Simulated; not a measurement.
# V_O (0) in a 54-atom cell of MgO (Fm-3m)

Wanted: the geometry of V_O at charge 0 in MgO (Fm-3m), and the states that it brings. We take a cell of 54 host atoms with 1 O taken out.

Main program and level: unnamed code; plane-wave PAW DFT, r2SCAN; relaxation and single points of a defect supercell.

## 1. Starting point

The cell holds 53 atoms: 27 Mg and 26 O. Its edges and angles: a = 9.059 Å, b = 9.059 Å, c = 9.059 Å, α = 60.0°, β = 60.0°, γ = 60.0°. It derives from MgO (space group Fm-3m). Nearest the centre at fractional (0.500, 0.500, 0.500): Mg46 at 2.14 Å, Mg50 at 2.14 Å, Mg34 at 2.14 Å, Mg28 at 2.14 Å, Mg44 at 2.14 Å, Mg32 at 2.14 Å, O29 at 3.02 Å, O12 at 3.02 Å.

As a file:

```xyz
53
Lattice="0.0000 6.4059 6.4059 6.4059 0.0000 6.4059 6.4059 6.4059 0.0000" Properties=species:S:1:pos:R:3 pbc="T T T"
Mg    0.0000    0.0000    0.0000
O     2.1353    2.1353    2.1353
Mg    2.1353    2.1353    0.0000
O     4.2706    4.2706    2.1353
Mg    4.2706    4.2706    0.0000
O     6.4059    6.4059    2.1353
Mg    2.1353    0.0000    2.1353
O     4.2706    2.1353    4.2706
Mg    4.2706    2.1353    2.1353
O     6.4059    4.2706    4.2706
Mg    6.4059    4.2706    2.1353
O     8.5412    6.4059    4.2706
Mg    4.2706    0.0000    4.2706
O     6.4059    2.1353    6.4059
Mg    6.4059    2.1353    4.2706
O     8.5412    4.2706    6.4059
Mg    8.5412    4.2706    4.2706
O    10.6765    6.4059    6.4059
Mg    0.0000    2.1353    2.1353
O     2.1353    4.2706    4.2706
Mg    2.1353    4.2706    2.1353
O     4.2706    6.4059    4.2706
Mg    4.2706    6.4059    2.1353
O     6.4059    8.5412    4.2706
Mg    2.1353    2.1353    4.2706
O     4.2706    4.2706    6.4059
Mg    4.2706    4.2706    4.2706
Mg    6.4059    6.4059    4.2706
O     8.5412    8.5412    6.4059
Mg    4.2706    2.1353    6.4059
O     6.4059    4.2706    8.5412
Mg    6.4059    4.2706    6.4059
O     8.5412    6.4059    8.5412
Mg    8.5412    6.4059    6.4059
O    10.6765    8.5412    8.5412
Mg    0.0000    4.2706    4.2706
O     2.1353    6.4059    6.4059
Mg    2.1353    6.4059    4.2706
O     4.2706    8.5412    6.4059
Mg    4.2706    8.5412    4.2706
O     6.4059   10.6765    6.4059
Mg    2.1353    4.2706    6.4059
O     4.2706    6.4059    8.5412
Mg    4.2706    6.4059    6.4059
O     6.4059    8.5412    8.5412
Mg    6.4059    8.5412    6.4059
O     8.5412   10.6765    8.5412
Mg    4.2706    4.2706    8.5412
O     6.4059    6.4059   10.6765
Mg    6.4059    6.4059    8.5412
O     8.5412    8.5412   10.6765
Mg    8.5412    8.5412    8.5412
O    10.6765   10.6765   10.6765
```

Screening for the image-charge correction: ε∞ = 3.24, ε0 = 10.37, from a response run on this crystal (DFPT, PBEsol) at that run's own cell.

The relaxed host is scaled by +1.5 % along all axes; the dielectric constants are those of the unstrained host.

The cell's shortest repeat is 9.1 Å.

## 2. Geometry, r2SCAN

Random displacements of about 0.05 Å break the site symmetry at the start, so that the relaxation can reach a distorted minimum if there is one. Forces are taken at one point at (¼, ¼, ¼).

Contents of q0.relax/input.yaml:

```yaml
crystal:
  lattice:
    - [0.0, 2.13530385, 2.13530385]
    - [2.13530385, 0.0, 2.13530385]
    - [2.13530385, 2.13530385, 0.0]
  atoms:
    - { symbol: Mg, position: [0.0, 0.0, 0.0] }
    - { symbol: O, position: [0.5, 0.5, 0.5] }
  supercell: [3, 3, 3]
  defects: [{ vacancy: 27 }]
basis:
  ecutwfc: 500
  xc_grid: 2
hamiltonian:
  xc: r2scan
  pseudopotentials: { kind: paw, paw: { folder: soft_1 } }
kpoints:
  mp_grid: { grid: [1, 1, 1], shift: [0.25, 0.25, 0.25] }
scf:
  occupations: { method: fixed }
  max_iter: 60
output:
  forces: true
  charged_corrections: { epsilon: 3.24, static_epsilon: 10.37 }
relax:
  f_tol: 0.02
  max_steps: 80
  random_displacement: { amplitude: 0.05, seed: 773 }
checkpoint:
  write: "../q0.relax.run"
  compress: false
  write_wavefunctions: true
  write_every: 100000
```

Started as:

```console
dft run input.yaml --threads 4 --pin off --max-ram 7536MiB --backend cpu --events-out ev --progress --plain --runs-dir out
```

Numbers of over 12 decimals in the logs are rounded to 6 here.

What it wrote:

```text
[... repeated set-up lines and file paths are left out, and long positions are rounded to six places ...]
Engine: dft, aarch64-unknown-linux-gnu
Pseudopotentials: kind: paw
Pseudopotential: Mg, paw, valence charge 10, recommended cutoff 500 eV (meta_gga), soft_1/Mg.paw
Pseudopotential: O, paw, valence charge 6, recommended cutoff 500 eV (meta_gga), soft_1/O.paw
Functional definition: r2SCAN
  parameter k0 = 0.174
  parameter k1 = 0.065
  parameter a1 = 4.9479
  exchange = r2scan_x(k0 = k0, k1 = k1, a1 = a1)
  correlation = r2scan_c
Crystal: 53 atoms, lattice volume = 525.742 Å³
Basis set: ecut = 500 eV, 13371 PW (Γ), exchange–correlation on 144×144×144 points (8 copies of the dense FFT grid, shifted against one another)
Bands: 266, of which v1, the nominal top of the filled ones, is band 213 counted from 1 (212 counted from 0)
Symmetry: 1 space group operations
k-points: 1
Non-local potential: Mg, projectors of the file, l = 0: 3, l = 1: 2, l = 2: 1
Non-local potential: O, projectors of the file, l = 0: 2, l = 1: 2, l = 2: 1
PAW form: soft (Blöchl's): semilocal exchange-correlation on the pseudo side does not see the compensation charge
PAW frozen core: Mg, regenerated for the run's functional (the file was generated under x = pbe(κ = 0.804, μ = 0.219515), c = pbe(β = 0.066725))
PAW frozen core: O, regenerated for the run's functional (the file was generated under x = pbe(κ = 0.804, μ = 0.219515), c = pbe(β = 0.066725))
PAW one-centre angular grid: Mg, 302 points (default); XC on 224 Gauss nodes
PAW one-centre angular grid: O, 302 points (default); XC on 160 Gauss nodes
Initial density: superposition of atomic densities (chi_scale 0.1, normalization cell, long waves kept (reshape's long-wave potential 0.34 eV rms))
Initial wavefunctions: pseudopotential atomic-orbital guess
Functional: x = r2scan, c = r2scan; τ floored in thin density (d = 2e-4 eV/Å³)
SCF iter   1: F=—  HF=-66869.264635 eV  |F-HF|=—  |Δ(HF+E_count)|=         —  Δρ=7.73e-2  dr2=1.72e1  dr2_τ=1.41e0  ethr=3.10e-3  ⟨swp⟩=5.0  Hψ=768  notcnv=0  defer=50
preconditioner: auto → Resta (q_TF=auto, 2.634 Å⁻¹)  ε∞=3.1  [insulator: Δε(μ)=3.997 eV  Ē_g=16.349 eV  n_scr=168 (ndim 8)  ℏωp=23.5 eV  f_vac=0.000  ε∞_Penn≈3.1]
SCF iter   2: F=—  HF=-66875.979272 eV  |F-HF|=—  |Δ(HF+E_count)|=    6.71e0  Δρ=3.87e-2  dr2=5.28e0  dr2_τ=2.34e-1  ethr=3.10e-3  ⟨swp⟩=2.0  Hψ=474  notcnv=0  defer=49
SCF iter   3: F=—  HF=-66879.434216 eV  |F-HF|=—  |Δ(HF+E_count)|=    3.45e0  Δρ=1.14e-2  dr2=3.62e-1  dr2_τ=6.43e-2  ethr=1.24e-3  ⟨swp⟩=3.0  Hψ=408  notcnv=0  defer=50
SCF iter   4: F=—  HF=-66879.606854 eV  |F-HF|=—  |Δ(HF+E_count)|=   1.73e-1  Δρ=3.45e-3  dr2=5.84e-2  dr2_τ=7.07e-3  ethr=8.49e-5  ⟨swp⟩=2.0  Hψ=370  notcnv=0  defer=51
SCF iter   5: F=—  HF=-66879.608416 eV  |F-HF|=—  |Δ(HF+E_count)|=   1.56e-3  Δρ=8.21e-4  dr2=2.08e-3  dr2_τ=1.67e-4  ethr=1.37e-5  ⟨swp⟩=2.0  Hψ=323  notcnv=0  defer=51
SCF iter   6: F=—  HF=-66879.611810 eV  |F-HF|=—  |Δ(HF+E_count)|=   3.39e-3  Δρ=3.57e-4  dr2=4.67e-4  dr2_τ=6.00e-5  ethr=4.88e-7  ⟨swp⟩=2.0  Hψ=324  notcnv=0  defer=51
SCF iter   7: F=—  HF=-66879.611749 eV  |F-HF|=—  |Δ(HF+E_count)|=   6.06e-5  Δρ=6.19e-5  dr2=1.03e-5  dr2_τ=1.41e-6  ethr=1.10e-7  ⟨swp⟩=2.0  Hψ=322  notcnv=0  defer=51
SCF iter   8: F=-66879.611761 eV  HF=-66879.611762 eV  |F-HF|=3.85e-8  |Δ(HF+E_count)|=   1.26e-5  Δρ=1.27e-5  dr2=6.55e-7  dr2_τ=6.65e-8  ethr=2.35e-9  ⟨swp⟩=3.0  Hψ=696  notcnv=0
SCF 1 converged in 8 iterations: F = -66879.611761 eV  dr2 = 6.55e-7
  greatest PAW one-centre occupation: 1.000 electrons in one spin orbital (limit 2), on the Mg atom at site 41 (counted from 0), in its partial waves of l = 0
relax step   1: F+E_penalty+E_count = -66879.61176150 eV  Δ(F+E_penalty+E_count) = +0.000e0 eV  max|allowed force component| = 8.945e-1 eV/Å  Δτ_max = 0.0000 Å  (8 SCF iters, dr2 threshold 1.00e-5 eV, accepted)
[... the SCF cycles and remarks between the steps are left out from here to the last step ...]
relax step   2: F+E_penalty+E_count = -66880.08782909 eV  Δ(F+E_penalty+E_count) = -4.761e-1 eV  max|allowed force component| = 4.389e-1 eV/Å  Δτ_max = 0.0548 Å  (6 SCF iters, dr2 threshold 5.00e-5 eV, accepted)
relax step   3: F+E_penalty+E_count = -66880.33048852 eV  Δ(F+E_penalty+E_count) = -2.427e-1 eV  max|allowed force component| = 1.130e-2 eV/Å  Δτ_max = 0.0475 Å  (6 SCF iters, dr2 threshold 1.20e-5 eV, accepted)
iter 1 solved again at ethr=6.61e-10 eV; its pass at ethr=3.10e-3 eV (dr2=2.82e-6 eV) is discarded
SCF iter   1: F=—  HF=-66880.330490 eV  |F-HF|=—  |Δ(HF+E_count)|=         —  Δρ=2.89e-5  dr2=2.82e-6  dr2_τ=3.75e-7  ethr=6.61e-10  ⟨swp⟩=1.0  Hψ=685  notcnv=0  defer=49
SCF iter   2: F=—  HF=-66880.330490 eV  |F-HF|=—  |Δ(HF+E_count)|=   1.37e-7  Δρ=7.78e-6  dr2=1.85e-7  dr2_τ=7.18e-8  ethr=6.61e-10  ⟨swp⟩=2.0  Hψ=322  notcnv=0  defer=49
SCF iter   3: F=-66880.330490 eV  HF=-66880.330490 eV  |F-HF|=7.92e-8  |Δ(HF+E_count)|=   1.58e-7  Δρ=4.46e-6  dr2=6.69e-8  dr2_τ=6.35e-9  ethr=2.35e-11  ⟨swp⟩=3.0  Hψ=696  notcnv=0
SCF 4 converged in 3 iterations: F = -66880.330490 eV  dr2 = 6.69e-8
relax step   4: F+E_penalty+E_count = -66880.33048989 eV  Δ(F+E_penalty+E_count) = -1.371e-6 eV  max|allowed force component| = 1.126e-2 eV/Å  Δτ_max = 0.0000 Å  (3 SCF iters, accepted)
NSCF: frozen V_eff on 1 k-points
the band table was solved once a step of the walk had ended and its energy, with any forces and stress, was formed, with the checks that follow a solve (1088 applications of the Hamiltonian). They found nothing against the state; [...]
iter 1 solved again at ethr=1.57e-11 eV; its pass at ethr=3.10e-3 eV (dr2=6.69e-8 eV) is discarded
SCF iter   1: F=—  HF=-66880.330490 eV  |F-HF|=—  |Δ(HF+E_count)|=         —  Δρ=4.46e-6  dr2=6.69e-8  dr2_τ=6.35e-9  ethr=1.57e-11  ⟨swp⟩=1.0  Hψ=738  notcnv=0
SCF iter   2: F=-66880.330490 eV  HF=-66880.330490 eV  |F-HF|=2.97e-8  |Δ(HF+E_count)|=   5.64e-8  Δρ=2.72e-6  dr2=2.74e-8  dr2_τ=2.12e-9  ethr=1.57e-11  ⟨swp⟩=3.0  Hψ=696  notcnv=0
SCF 5 converged in 2 iterations: F = -66880.330490 eV  dr2 = 2.74e-8
NSCF: frozen V_eff on 1 k-points
the band table was solved once a step of the walk had ended and its energy, with any forces and stress, was formed, with the checks that follow a solve (784 applications of the Hamiltonian). They found nothing against the state; [...]
SCF converged after 2 iterations
Free energy (F): -66880.330490 eV
Harris-Foulkes:  -66880.330490 eV  (|F-HF|=2.97e-8)
Internal energy: -66880.330490 eV  (E = F + TS)
E sigma→0 (E₀):  -66880.330490 eV
Fermi energy:    9.622298 eV
--- Per-component energies (eV) ---
  E_band       = -8745.923685
  E_kinetic    = 6397.050915
  E_local      = -46840.688190  (includes V_loc(G=0)·N_el)
  E_nonlocal   = 6607.047375
  E_hartree    = 15659.414742
  E_xc         = -2580.459056
  E_vxc        = -3718.784117  (∫ρ·V_xc dr)
  E_paw        = -12506.451993  (= ΣΔE_a)
  E_vpaw       = -2748.148126  (= ΣTr[D̂ρ^β])
  E_aug_tail   = 0.005283  (compensation charges beyond the density's cutoff)
  E_vtau       = 238.763527  (kinetic-family band-sum trace: ∫τ·v_τ [+ j·A + Jᵃ·Aᵃ] dr)
  E_ewald      = -33614.711479
  E_core_change = -1.538087  (= ΣΔE_core)
  E_smearing   = -0.000000  (= −TS)
  E_closure    = -0.000000  (closes the sum)
  Σ components = -66880.330490   (vs F -66880.330490, Δ=0.00e0)
--- Forces (eV/Å), atoms counted from 1 ---
  atom   1  Mg     0.00127402     0.00310259     0.00040481
  atom   2  O     -0.00043000    -0.00070009    -0.00989213
  [... 9 atoms left out ...]
  atom  12  O     -0.00563886    -0.00137087    -0.00849525
  [... 3 atoms left out ...]
  atom  16  O     -0.00513460    -0.00012835     0.00653855
  [... 11 atoms left out ...]
  atom  28  Mg    -0.00103134    -0.00278309    -0.00059905
  atom  29  O     -0.00911693    -0.00770115     0.00298343
  [... 1 atom left out ...]
  atom  31  O     -0.00198895     0.00481002    -0.00261965
  atom  32  Mg    -0.00179230     0.00080823    -0.00283980
  [... 1 atom left out ...]
  atom  34  Mg     0.00185126     0.00539090     0.00505573
  [... 9 atoms left out ...]
  atom  44  Mg    -0.00075856    -0.00565907    -0.00955434
  [... 1 atom left out ...]
  atom  46  Mg     0.01076143    -0.00002428     0.00265541
  [... 3 atoms left out ...]
  atom  50  Mg     0.00523565     0.00330237    -0.00139083
  [... 3 atoms left out ...]
  max |Σ_I F_I| component: 3.62e-2 eV/Å
--- Band table (eV) ---
  k-point 0: bands = ["-68.0994", "-68.0840", "-68.0821", "-68.0821", [... 258 left out ...] "20.0170", "20.0858", "20.2601", "20.2603"]
--- Relaxed structure (4 steps of the walk, 4 accepted, 0 SCFs on fresh bases) ---
  F+E_penalty+E_count = -66880.33048989 eV   max|allowed force component| = 1.126e-2 eV/Å
  atoms:
    - { symbol: Mg, position: [-0.000115, -0.000560, 6.610629627725763e-5] }
    - { symbol: O, position: [0.166536, 0.166116, 0.166605] }
    [... 9 atoms left out ...]
    - { symbol: O, position: [0.165585, 0.499585, 0.834411] }
    [... 3 atoms left out ...]
    - { symbol: O, position: [0.165493, 0.833810, 0.500166] }
    [... 11 atoms left out ...]
    - { symbol: Mg, position: [0.331090, 0.330577, 0.668823] }
    - { symbol: O, position: [0.499904, 0.499462, 0.834569] }
    [... 1 atom left out ...]
    - { symbol: O, position: [0.499886, 0.833861, 0.165716] }
    - { symbol: Mg, position: [0.331132, 0.668229, 0.331178] }
    [... 1 atom left out ...]
    - { symbol: Mg, position: [0.331134, 0.668294, 0.668962] }
    [... 9 atoms left out ...]
    - { symbol: Mg, position: [0.668729, 0.330633, 0.331201] }
    [... 1 atom left out ...]
    - { symbol: Mg, position: [0.668811, 0.330587, 0.668904] }
    [... 3 atoms left out ...]
    - { symbol: Mg, position: [0.668792, 0.668337, 0.331279] }
    [... 3 atoms left out ...]
```

It took 55 s on 4 threads of Arm Neoverse V1, shared host; peak memory 1.5 GiB; 3.4 min of CPU time.

The steps of the relaxation:

```csv
step,energy less that of the first step (eV),largest force component (eV/Å)
1,0.0000,0.8945
2,-0.4761,0.4389
3,-0.7187,0.0113
4,-0.7187,0.0113
```

The atoms that moved most (Å, from the sites as typed, ahead of the random displacement, the mean shift of all atoms taken out):

```csv
atom,dx,dy,dz,length
Mg50,0.000,0.000,0.028,0.028
Mg44,-0.028,0.000,0.000,0.028
Mg34,0.028,0.001,0.000,0.028
Mg46,0.000,0.028,0.000,0.028
Mg28,-0.001,-0.001,-0.028,0.028
Mg32,-0.001,-0.028,0.000,0.028
O29,0.007,0.007,0.000,0.010
O33,0.007,0.000,0.006,0.010
```

The largest force component ends at 0.0113 eV/Å, within the tolerance of 0.02 eV/Å. The energy fell by 0.72 eV, counted from the randomly displaced start.

The atoms nearest to the centre after the run:

```csv
atom,distance (Å)
Mg50,2.160
Mg34,2.160
Mg32,2.163
Mg46,2.163
Mg44,2.166
Mg28,2.167
O33,3.024
O45,3.026
O31,3.026
O16,3.027
O29,3.028
O43,3.028
O12,3.030
O39,3.031
O26,3.031
O24,3.031
```

[end of part 1 of 2]

[Logs are printed without paths, hosts, clocks, repeated set-up lines and the standing remarks that a program may print on its own settings, such as how far it seeks lower states.]

[Hosts, paths, dates, database ids (printed as entryN), source tags and the programs' standing remarks are cut or masked in the printed files.]

[A defect's name tells the site on which it was built; relaxed atoms can leave that site.]

[For some hosts the program warned that the k-mesh of the response run may be too coarse for force constants and the static dielectric constant; such warnings are not shown here.]
